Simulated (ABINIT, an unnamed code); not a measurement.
BeTe (F-43m), treated twice.

The database entry behind the starting cell differs from later determinations by our own check (an axis about 1.5 % short against later determinations), so it need not match the best structure at ambient conditions.

It takes space group F-43m (No. 216, cubic). The conventional cell has a = 5.540 Å, b = 5.540 Å, c = 5.540 Å, α = 90.00°, β = 90.00°, γ = 90.00°. Be has 4 Te at 2.40 Å nearest. Te has 4 Be at 2.40 Å nearest. Farther neighbours and most contacts between anions are not listed.

```cif
data_structure
_symmetry_space_group_name_H-M 'P 1'
_symmetry_Int_Tables_number 1
_cell_length_a 3.9174
_cell_length_b 3.9174
_cell_length_c 3.9174
_cell_angle_alpha 60.000
_cell_angle_beta 60.000
_cell_angle_gamma 60.000
_cell_volume 42.51
loop_
_atom_site_label
_atom_site_type_symbol
_atom_site_fract_x
_atom_site_fract_y
_atom_site_fract_z
_atom_site_occupancy
Be1 Be 0.00000 0.00000 0.00000 1
Te2 Te 0.25000 0.25000 0.25000 1
```

The cell and positions come from the Crystallography Open Database and are kept as given unless a step says otherwise. Spin-orbit coupling is left out unless a run names it.

The first (ABINIT, G0W0 on LDA, norm-conserving files, 4×4×4 mesh, 38 bands, screening to 114.3 eV, Godby-Needs plasmon pole) moved the gap on the mesh from 1.77 eV to 3.04 eV.

Question: What gap does the second give (unnamed code, G0W0 on LDA, PAW, 4×4×4 mesh, 37 bands, screening to 114.29 eV, contour deformation)?

2.36 eV, that is −0.68 eV from the first. The starting gaps already differ by −0.02 eV, and the corrections by −0.66 eV.

In the G0W0 run levels were corrected at 2 k points alone, so a gap called «on the mesh» is the least over those, and an edge elsewhere would be missed.

The 4×4×4 mesh is coarse for this cell (its supercell is 16 Å along the shortest edge). The RPA ε∞ on it, from the LDA start, is 9.40; such meshes misread the long-range screening, most where the gap is narrow.

Wall times in the study that this comes from, which may hold more runs than are used here (LDA, BeTe, 2 atoms), all on 1 thread of Arm Neoverse V2, shared host:

| program | run | k-mesh | cutoff | bands | empty bands | screening cutoff | frequencies | wall time |
| --- | --- | --- | --- | --- | --- | --- | --- | --- |
| unnamed code | G0W0 | 4×4×4 | 420 eV | – | 28 | 114.3 eV | contour deformation | 3.6 s |

Each time is that of one step. Some steps read the files of earlier runs, which need not all be listed here.

[Paths, hosts, dates, memory and timing lines, banners, echoed tables and standing remarks are left out of the program output.]

[Logs are printed without paths, hosts, clocks, repeated set-up lines and the standing remarks that a program may print on its own settings, such as how far it seeks lower states.]

[Runs of the session that timed out or met a known fault of the program may be left out.]

[Hosts, paths, dates, database ids (printed as entryN), source tags and the programs' standing remarks are cut or masked in the printed files.]

[G0W0 gaps are taken among the corrected bands and points alone; a level outside them can change the order at an edge.]

[Where the unnamed code stands beside ABINIT at settings called matched, ABINIT's density can come from a denser mesh and the files from another edition; pairs whose starting gaps differed by over 0.03 eV were left out, so agreement reads better than it is.]
